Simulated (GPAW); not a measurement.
**TiS2: what the settings do to the optical spectrum**

Aim: to see which settings the spectrum of TiS2 depends on, and what each costs. The cell comes from an older database entry, whose edges can differ from later determinations, mostly by under a per cent.

Calculated with GPAW 26.7.0; DFT, LDA, plane-wave PAW (GPAW data sets), scalar-relativistic, RPA, optical limit.

The database entry behind the starting cell is an old determination (1949), so it need not match the best structure at ambient conditions.

**1. The starting structure**

Symmetry: P-3m1, No. 164, trigonal system. The conventional cell has a = 3.412 Å, b = 3.412 Å, c = 5.695 Å, α = 90.00°, β = 90.00°, γ = 120.00°. Nearest to Ti lie 6 S at 2.43 Å. S has 3 Ti at 2.43 Å nearest. Farther neighbours and most contacts between anions are not listed.

**2. Ground state**

The self-consistent density comes first; it also tells whether there is a gap, which decides the occupations and the need for a Drude term.

This step: DFT, LDA, plane-wave PAW (GPAW data sets), scalar-relativistic, ground state (GPAW 26.7.0).

Contents of gs.py:

```python
from ase import Atoms
from ase.dft.bandgap import bandgap
from gpaw import GPAW, PW, FermiDirac

atoms = Atoms(['Ti', 'S', 'S'],
              cell=[[3.411999999993, 0.000000000000, 0.000000000000],
                    [-1.705999999996, 2.954878677706, 0.000000000000],
                    [0.000000000000, 0.000000000000, 5.695000000000]],
              scaled_positions=[[0.000000000000, 0.000000000000, 0.000000000000],
                                [0.666666666667, 0.333333333333, 0.750000000000],
                                [0.333333333333, 0.666666666667, 0.250000000000]],
              pbc=[True, True, True])
atoms.calc = GPAW(mode=PW(500), xc='LDA', kpts={'size': (9, 9, 4), 'gamma': True},
                  occupations=FermiDirac(0.05), maxiter=150, txt='gs.txt')
print('energy (eV)', atoms.get_potential_energy())
print('Fermi level (eV)', atoms.calc.get_fermi_level())
print('valence electrons', atoms.calc.get_number_of_electrons())
print('gap (eV)', bandgap(atoms.calc, output=None)[0])
print('direct gap (eV)', bandgap(atoms.calc, direct=True, output=None)[0])
atoms.calc.write('gs.gpw')
```

Launch:

```sh
$ OMP_NUM_THREADS=1 python gs.py
```

Numbers of over 12 decimals in the logs are rounded to 6 here.

What it wrote:

```text
__  _  _
 | _ |_)|_||  |
 |__||  | ||/\| - 26.7.0

Versions:
  Python: 3.12.14
  ASE:    3.29.0
  Numpy:  2.5.5
  Scipy:  1.18.1
  Libxc:  7.0.0

Input parameters:
  mode=PW(ecut=500.0),
  kpts=MonkhorstPack(size=(9, 9, 4), gamma=True),
  maxiter=150,
  occupations=Occupations(name='fermi-dirac', width=0.05, fixmagmom=False),
  xc=XC(name='LDA')

Diagonalizing LCAO Hamiltonian
Converting LCAO to pw mode

            S

[...]
| band index |      eig [eV] | occ [0-2] |
|          0 |       -51.395 |     2.000 |
|          1 |       -27.946 |     2.000 |
|          2 |       -27.904 |     2.000 |
[...]
|         16 |         9.073 |     0.000 |
|        ... |               |           |
|         18 |        12.208 |     0.000 |

No gap
No difference between direct/indirect transitions

--- standard output ---
energy (eV) -20.816275
Fermi level (eV) 5.603354
valence electrons 24.0
gap (eV) 0.0
direct gap (eV) 0.0
[key lines of the parts left out:]
Converged in 10 steps
Free energy:     -20.819515
dipole moment: (-5.476871, -9.486219, -18.282990)  # |e|*Ang
```

It took 26 s on 1 thread of Arm Neoverse V1, shared host; peak memory 0.16 GiB.

This step gave:

```
energy       : -20.82 eV
Fermi energy : 5.603 eV
electrons    : 24
```

There are states at the Fermi level within the smearing, so the occupations stay smeared and the carriers get a Drude term.

**3. Bands for the response**

The response needs many more empty bands than the density does.

This step: DFT, LDA, plane-wave PAW (GPAW data sets), scalar-relativistic, bands at fixed density (GPAW 26.7.0).

Contents of nscf.py:

```python
from ase.dft.bandgap import bandgap
from gpaw import GPAW, FermiDirac

calc = GPAW('gs.gpw').fixed_density(kpts={'size': (18, 18, 12), 'gamma': True}, nbands=47, convergence={'bands': 41},
                                    occupations=FermiDirac(0.05), txt='nscf.txt')
print('gap (eV)', bandgap(calc, output=None)[0])
print('direct gap (eV)', bandgap(calc, direct=True, output=None)[0])
print('top band over the Fermi level (eV)', min(calc.get_eigenvalues(kpt=k)[40] for k in range(len(calc.get_ibz_k_points()))) - calc.get_fermi_level())
calc.write('full.gpw', mode='all')
```

Launch:

```sh
$ OMP_NUM_THREADS=1 python nscf.py
```

What it wrote:

```text
Diagonalizing LCAO Hamiltonian
Converting LCAO to pw mode
convergence criteria:
- Maximum integral of absolute [eigenst]ate change: 4e-08 eV^2 / valence electron
maximum number of iterations: 150

SCF iterations
|iter     |      energy | eigst |  dens |
|iter:   1||             | +3.42 |       |
|iter:   2||             | +2.06 |       |
|iter:   3||             | +1.11 |       |
[...]
|iter:  11||             | -6.65 |       |
|iter:  12||             | -7.32 |       |
|iter:  13||             | -7.88c|       |
SCF steps: 13
  __  _  _
 | _ |_)|_||  |
 |__||  | ||/\| - 26.7.0

Versions:
  Python: 3.12.14
  ASE:    3.29.0
  Numpy:  2.5.5
  Scipy:  1.18.1
  Libxc:  7.0.0

Input parameters:
  mode=PW(ecut=500.0),
  convergence={'bands': 41},
  gpts=array([18, 18, 30]),
  kpts=MonkhorstPack(size=(18, 18, 12), gamma=True),
  maxiter=150,
  nbands=47,
  occupations=Occupations(name='fermi-dirac', width=0.05, fixmagmom=False),
  parallel={},
  xc=XC(name='LDA')

--- standard output ---
gap (eV) 0.0
direct gap (eV) 0.0
top band over the Fermi level (eV) 25.456008
```

It took 10 min on 1 thread; peak memory 0.72 GiB.

**4. Dielectric function, RPA**

Local fields let the induced charge screen the field inside the cell, which as a rule lowers ε, most along directions where the density is uneven.

This step: DFT, LDA, plane-wave PAW (GPAW data sets), scalar-relativistic, RPA, optical limit (GPAW 26.7.0).

Contents of df.py:

```python
from gpaw.response.df import DielectricFunction

df = DielectricFunction('full.gpw', frequencies={'type': 'nonlinear', 'domega0': 0.03, 'omega2': 8},
                        ecut=50,
                        eta=0.1,
                        nbands=41,
                        rate=0.03,
                        txt='df.txt')
for direction in ['x', 'z']:
    df.get_dielectric_function(xc='RPA', direction=direction, filename=f'df_{direction}.csv')
```

Launch:

```sh
$ OMP_NUM_THREADS=1 python df.py
```

What it wrote:

```text
Using integrator: PointIntegrator
NonLinearFrequencyDescriptor(from 0.000 to 87.150 eV, 528 points)
Nonperiodic BCs:  [False False False]
Using integrator: PointIntegrator
NonLinearFrequencyDescriptor(from 0.000 to 87.150 eV, 528 points)
Nonperiodic BCs:  [False False False]
Using integrator: PointIntegrator

Calculating chi0 body with:
    Ground state adapter containing:
    Number of spins: 1
    Number of kpoints: 3888
    Number of irreducible kpoints: 394
    Number of completely occupied states: 9
    Number of partially occupied states: 14

[...]
Integral kind: spectral function wings

Calculating drude chi0 with:
    Number of frequency points:528
    Plasma frequency decay rate: 0.03 eV

    Ground state adapter containing:
    Number of spins: 1
    Number of kpoints: 3888
    Number of irreducible kpoints: 394
    Number of completely occupied states: 9
    Number of partially occupied states: 14

Symmetries of q_c:
    Direct symmetries (Uq -> q): 12
    Indirect symmetries (TUq -> q): 0
In total 12 allowed symmetries.

394 groups of equivalent kpoints. 89.866255% reduction.

Integral kind: intraband
Plasma frequency:
[[1.24+0.j 0.  -0.j 0.  +0.j]
 [0.  -0.j 1.24+0.j 0.  +0.j]
 [0.  +0.j 0.  +0.j 0.95+0.j]]
```

It took 1.7 min on 1 thread; peak memory 0.31 GiB.

Numbers from this step:

- main peak of the optical conductivity above 1 eV, first axis: 4.589 eV

The Im ε by photon energy; read off at these points:

| photon energy (eV) | E ∥ x | E ∥ z |
| --- | --- | --- |
| 0.50 | 8.59 | 1.37 |
| 0.81 | 14.9 | 4.43 |
| 1.00 | 12.1 | 5.46 |
| 1.31 | 18.2 | 6.89 |
| 1.50 | 21.8 | 5.52 |
| 1.66 | 24.4 | 5.22 |
| 2.00 | 14.9 | 3.87 |
| 2.50 | 6.07 | 2.63 |
| 3.00 | 8.21 | 2.64 |
| 3.50 | 8.87 | 3.91 |
| 4.00 | 9.43 | 3.58 |
| 4.29 | 10.1 | 3.88 |
| 4.50 | 9.92 | 3.71 |
| 5.00 | 7.57 | 3.79 |
| 5.50 | 5.62 | 4.39 |
| 6.00 | 4.90 | 3.79 |
| 6.50 | 2.97 | 2.81 |
| 7.00 | 1.85 | 4.03 |
| 7.50 | 1.76 | 3.20 |
| 8.00 | 2.26 | 3.70 |
| 8.50 | 3.12 | 5.12 |
| 9.00 | 3.83 | 7.09 |
| 9.50 | 4.04 | 5.61 |
| 10.00 | 3.50 | 4.08 |
| 10.50 | 2.69 | 2.87 |
| 11.00 | 2.55 | 2.94 |
| 11.50 | 2.24 | 2.89 |
| 12.00 | 2.06 | 2.20 |
| 12.50 | 1.97 | 2.24 |
| 13.00 | 1.80 | 2.07 |
| 13.50 | 1.91 | 1.93 |
| 14.00 | 1.78 | 2.08 |
| 14.50 | 1.61 | 1.95 |
| 15.00 | 1.30 | 1.63 |
| 15.50 | 1.03 | 1.46 |
| 16.00 | 0.950 | 1.21 |
| 16.50 | 0.889 | 1.08 |
| 17.00 | 0.900 | 0.867 |
| 17.50 | 0.853 | 0.821 |
| 18.00 | 0.896 | 0.953 |
| 18.50 | 0.831 | 0.973 |
| 19.00 | 0.744 | 0.913 |
| 19.50 | 0.579 | 0.705 |

The most distinct maxima of the Im ε (E ∥ x) lie at 0.81, 1.66 and 4.29 eV, the highest at 1.66 eV.

**5. Tetrahedron sum**

Another way to do the sum over the zone.

df.py, as its differences from that of step 4:

```diff
@@ -6,5 +6,6 @@
                         nbands=41,
+                        integrationmode='tetrahedron integration',
                         rate=0.03,
                         txt='df.txt')
-for direction in ['x', 'z']:
+for direction in ['x']:
     df.get_dielectric_function(xc='RPA', direction=direction, filename=f'df_{direction}.csv')
```

Launch:

```sh
$ OMP_NUM_THREADS=1 python df.py
```

What it wrote:

```text
Using integrator: TetrahedronIntegrator
NonLinearFrequencyDescriptor(from 0.000 to 87.150 eV, 528 points)
Nonperiodic BCs:  [False False False]
Using integrator: TetrahedronIntegrator
NonLinearFrequencyDescriptor(from 0.000 to 87.150 eV, 528 points)
Nonperiodic BCs:  [False False False]
Using integrator: TetrahedronIntegrator

Calculating chi0 body with:
    Ground state adapter containing:
    Number of spins: 1
    Number of kpoints: 3888
    Number of irreducible kpoints: 394
    Number of completely occupied states: 9
    Number of partially occupied states: 14

[...]
In total 12 allowed symmetries.

394 groups of equivalent kpoints. 89.866255% reduction.

Calculating drude chi0 with:
    Number of frequency points:528
    Plasma frequency decay rate: 0.03 eV

    Ground state adapter containing:
    Number of spins: 1
    Number of kpoints: 3888
    Number of irreducible kpoints: 394
    Number of completely occupied states: 9
    Number of partially occupied states: 14

Symmetries of q_c:
    Direct symmetries (Uq -> q): 12
    Indirect symmetries (TUq -> q): 0
In total 12 allowed symmetries.

394 groups of equivalent kpoints. 89.866255% reduction.

Plasma frequency:
[[0.39-0.j 0.  +0.j 0.  +0.j]
 [0.  -0.j 0.39+0.j 0.  +0.j]
 [0.  +0.j 0.  +0.j 0.57+0.j]]
```

The job ended after 2 min (1 thread; peak memory 0.31 GiB).

This step gave:

```
main peak of the optical conductivity above 1 eV, first axis : 4.550 eV
```

The tetrahedron sum gives smoother curves; where it departs from the point sum, at least one of the two isn't converged on this mesh.

The runs together. The Im ε by photon energy; read off at these points:

| photon energy (eV) | base run | tetrahedron sum |
| --- | --- | --- |
| 0.50 | 8.59 | 5.20 |
| 0.81 | 14.9 | 12.9 |
| 1.00 | 12.1 | 14.3 |
| 1.50 | 21.8 | 19.1 |
| 1.66 | 24.4 | 20.5 |
| 1.70 | 24.0 | 20.5 |
| 2.00 | 14.9 | 16.0 |
| 2.50 | 6.07 | 7.01 |
| 3.00 | 8.21 | 7.98 |
| 3.50 | 8.87 | 8.98 |
| 4.00 | 9.43 | 9.54 |
| 4.29 | 10.1 | 10.0 |
| 4.50 | 9.92 | 10.2 |
| 5.00 | 7.57 | 8.00 |
| 5.50 | 5.62 | 5.66 |
| 6.00 | 4.90 | 4.90 |
| 6.50 | 2.97 | 3.05 |
| 7.00 | 1.85 | 1.73 |
| 7.50 | 1.76 | 1.58 |
| 8.00 | 2.26 | 1.79 |
| 8.50 | 3.12 | 2.40 |
| 9.00 | 3.83 | 3.52 |
| 9.50 | 4.04 | 3.92 |
| 10.00 | 3.50 | 3.75 |
| 10.50 | 2.69 | 2.83 |
| 11.00 | 2.55 | 2.32 |
| 11.50 | 2.24 | 2.21 |
| 12.00 | 2.06 | 2.05 |
| 12.50 | 1.97 | 1.94 |
| 13.00 | 1.80 | 1.82 |
| 13.50 | 1.91 | 1.88 |
| 14.00 | 1.78 | 1.82 |
| 14.50 | 1.61 | 1.69 |
| 15.00 | 1.30 | 1.36 |
| 15.50 | 1.03 | 1.06 |
| 16.00 | 0.950 | 0.976 |
| 16.50 | 0.889 | 0.932 |
| 17.00 | 0.900 | 0.953 |
| 17.50 | 0.853 | 0.932 |
| 18.00 | 0.896 | 0.905 |
| 18.50 | 0.831 | 0.839 |
| 19.00 | 0.744 | 0.708 |
| 19.50 | 0.579 | 0.564 |

The conductivity's main peak above 1 eV goes from 4.59 to 4.55 eV, at about the same cost with the bands' step included (this step alone took 2 min, against 1.7 min). The two runs hold different numbers of directions, so their times don't compare closely.

**6. Another setting tried**

In this try the input is made faulty on purpose, to show what that does.

df.py, as its differences from that of step 5:

```diff
@@ -6,4 +6,4 @@
                         nbands=41,
-                        integrationmode='tetrahedron integration',
                         rate=0.03,
+                        intraband=False,
                         txt='df.txt')
```

Launch:

```sh
$ OMP_NUM_THREADS=1 python df.py
```

What it wrote:

```text
Using integrator: PointIntegrator
NonLinearFrequencyDescriptor(from 0.000 to 87.150 eV, 528 points)
Nonperiodic BCs:  [False False False]
Using integrator: PointIntegrator
NonLinearFrequencyDescriptor(from 0.000 to 87.150 eV, 528 points)
Nonperiodic BCs:  [False False False]

Calculating chi0 body with:
    Ground state adapter containing:
    Number of spins: 1
    Number of kpoints: 3888
    Number of irreducible kpoints: 394
    Number of completely occupied states: 9
    Number of partially occupied states: 14

    Linear response parametrization:
    q_c: [0.0, 0.0, 0.0]
    Number of frequency points: 528
    Planewave cutoff: 50.0
    Number of bands: 41
    Number of planewaves: 37
    Broadening (eta): 0.1

Integrating chi0 body.

Symmetries of q_c:
    Direct symmetries (Uq -> q): 12
    Indirect symmetries (TUq -> q): 0
In total 12 allowed symmetries.

394 groups of equivalent kpoints. 89.866255% reduction.

Integral kind: spectral function

Calculating chi0 optical extensions with:
    Ground state adapter containing:
    Number of spins: 1
    Number of kpoints: 3888
    Number of irreducible kpoints: 394
    Number of completely occupied states: 9
    Number of partially occupied states: 14

    Linear response parametrization:
    Number of frequency points: 528
    Planewave cutoff: 50.0
    Number of bands: 41
    Number of planewaves: 37
    Broadening (eta): 0.1
Integrating chi0 head and wings.

Symmetries of q_c:
    Direct symmetries (Uq -> q): 12
    Indirect symmetries (TUq -> q): 0
In total 12 allowed symmetries.

394 groups of equivalent kpoints. 89.866255% reduction.

Integral kind: spectral function wings
```

Wall time 97 s (1 thread); peak memory 0.31 GiB.

The run finished. A setting was moved off its sound value on purpose, so it serves as a test and not as the result.

The fault put into the input: the carriers' term left out of a metal.

The cure is to go back to the base run's input.

The conductivity's main peak above 1 eV stays at 4.59 eV, at about the same cost with the bands' step included (this step alone took 97 s, against 1.7 min).

The runs together. The Im ε by photon energy; read off at these points:

| photon energy (eV) | sound run | this run |
| --- | --- | --- |
| 0.8 | 14.9 | 14.7 |
| 1.0 | 12.1 | 12.0 |
| 1.7 | 24.0 | 24.0 |
| 2.0 | 14.9 | 14.9 |
| 3.0 | 8.21 | 8.21 |
| 4.0 | 9.43 | 9.42 |
| 4.3 | 10.1 | 10.1 |
| 5.0 | 7.57 | 7.57 |
| 6.0 | 4.90 | 4.90 |
| 7.0 | 1.85 | 1.85 |
| 8.0 | 2.26 | 2.26 |
| 9.0 | 3.83 | 3.83 |
| 9.5 | 4.04 | 4.04 |
| 10.0 | 3.50 | 3.50 |
| 11.0 | 2.55 | 2.55 |
| 12.0 | 2.06 | 2.06 |
| 13.0 | 1.80 | 1.80 |
| 14.0 | 1.78 | 1.78 |
| 15.0 | 1.30 | 1.30 |
| 16.0 | 0.950 | 0.950 |
| 17.0 | 0.900 | 0.900 |
| 18.0 | 0.896 | 0.896 |
| 19.0 | 0.744 | 0.744 |

**7. Fewer bands**

Transitions reach only as high as the empty bands summed, and the bands left out also lower the static response.

df.py, as its differences from that of step 6:

```diff
@@ -5,5 +5,4 @@
                         eta=0.1,
-                        nbands=41,
+                        nbands=21,
                         rate=0.03,
-                        intraband=False,
                         txt='df.txt')
```

Launch:

```sh
$ OMP_NUM_THREADS=1 python df.py
```

What it wrote:

```text
Using integrator: PointIntegrator
NonLinearFrequencyDescriptor(from 0.000 to 67.765 eV, 502 points)
Nonperiodic BCs:  [False False False]
Using integrator: PointIntegrator
NonLinearFrequencyDescriptor(from 0.000 to 67.765 eV, 502 points)
Nonperiodic BCs:  [False False False]
Using integrator: PointIntegrator

Calculating chi0 body with:
    Ground state adapter containing:
    Number of spins: 1
    Number of kpoints: 3888
    Number of irreducible kpoints: 394
    Number of completely occupied states: 9
    Number of partially occupied states: 14

[...]
Integral kind: spectral function wings

Calculating drude chi0 with:
    Number of frequency points:502
    Plasma frequency decay rate: 0.03 eV

    Ground state adapter containing:
    Number of spins: 1
    Number of kpoints: 3888
    Number of irreducible kpoints: 394
    Number of completely occupied states: 9
    Number of partially occupied states: 14

Symmetries of q_c:
    Direct symmetries (Uq -> q): 12
    Indirect symmetries (TUq -> q): 0
In total 12 allowed symmetries.

394 groups of equivalent kpoints. 89.866255% reduction.

Integral kind: intraband
Plasma frequency:
[[1.24+0.j 0.  -0.j 0.  +0.j]
 [0.  -0.j 1.24+0.j 0.  +0.j]
 [0.  +0.j 0.  +0.j 0.95+0.j]]
```

The job ended after 55 s (1 thread; peak memory 0.3 GiB).

This step gave:

```
main peak of the optical conductivity above 1 eV, first axis : 4.595 eV
```

The runs together. Im ε against photon energy; read off at these points:

| photon energy (eV) | base run | fewer bands |
| --- | --- | --- |
| 0.50 | 8.59 | 8.56 |
| 0.81 | 14.9 | 14.9 |
| 1.00 | 12.1 | 12.0 |
| 1.50 | 21.8 | 21.6 |
| 1.66 | 24.4 | 24.4 |
| 2.00 | 14.9 | 15.1 |
| 2.50 | 6.07 | 6.15 |
| 3.00 | 8.21 | 8.24 |
| 3.50 | 8.87 | 8.91 |
| 4.00 | 9.43 | 9.46 |
| 4.29 | 10.1 | 10.1 |
| 4.50 | 9.92 | 9.99 |
| 5.00 | 7.57 | 7.68 |
| 5.50 | 5.62 | 5.69 |
| 6.00 | 4.90 | 4.92 |
| 6.50 | 2.97 | 2.98 |
| 7.00 | 1.85 | 1.84 |
| 7.50 | 1.76 | 1.75 |
| 8.00 | 2.26 | 2.27 |
| 8.50 | 3.12 | 3.13 |
| 9.00 | 3.83 | 3.85 |
| 9.50 | 4.04 | 4.08 |
| 10.00 | 3.50 | 3.67 |
| 10.50 | 2.69 | 2.89 |
| 11.00 | 2.55 | - |
| 11.50 | 2.24 | - |
| 12.00 | 2.06 | - |
| 12.50 | 1.97 | - |
| 13.00 | 1.80 | - |
| 13.50 | 1.91 | - |
| 14.00 | 1.78 | - |
| 14.50 | 1.61 | - |
| 15.00 | 1.30 | - |
| 15.50 | 1.03 | - |
| 16.00 | 0.950 | - |
| 16.50 | 0.889 | - |
| 17.00 | 0.900 | - |
| 17.50 | 0.853 | - |
| 18.00 | 0.896 | - |
| 18.50 | 0.831 | - |
| 19.00 | 0.744 | - |
| 19.50 | 0.579 | - |

The conductivity's main peak above 1 eV stays at 4.59 eV, at about the same cost with the bands' step included (this step alone took 55 s, against 1.7 min). The two runs hold different numbers of directions, so their times don't compare closely.

(Part 1 of 2 ends here.)

[Machine, clock and banner lines and Python warnings are left out of the logs.]

[Logs are printed without paths, hosts, clocks, repeated set-up lines and the standing remarks that a program may print on its own settings, such as how far it seeks lower states.]

[Hosts, paths, dates, database ids (printed as entryN), source tags and the programs' standing remarks are cut or masked in the printed files.]
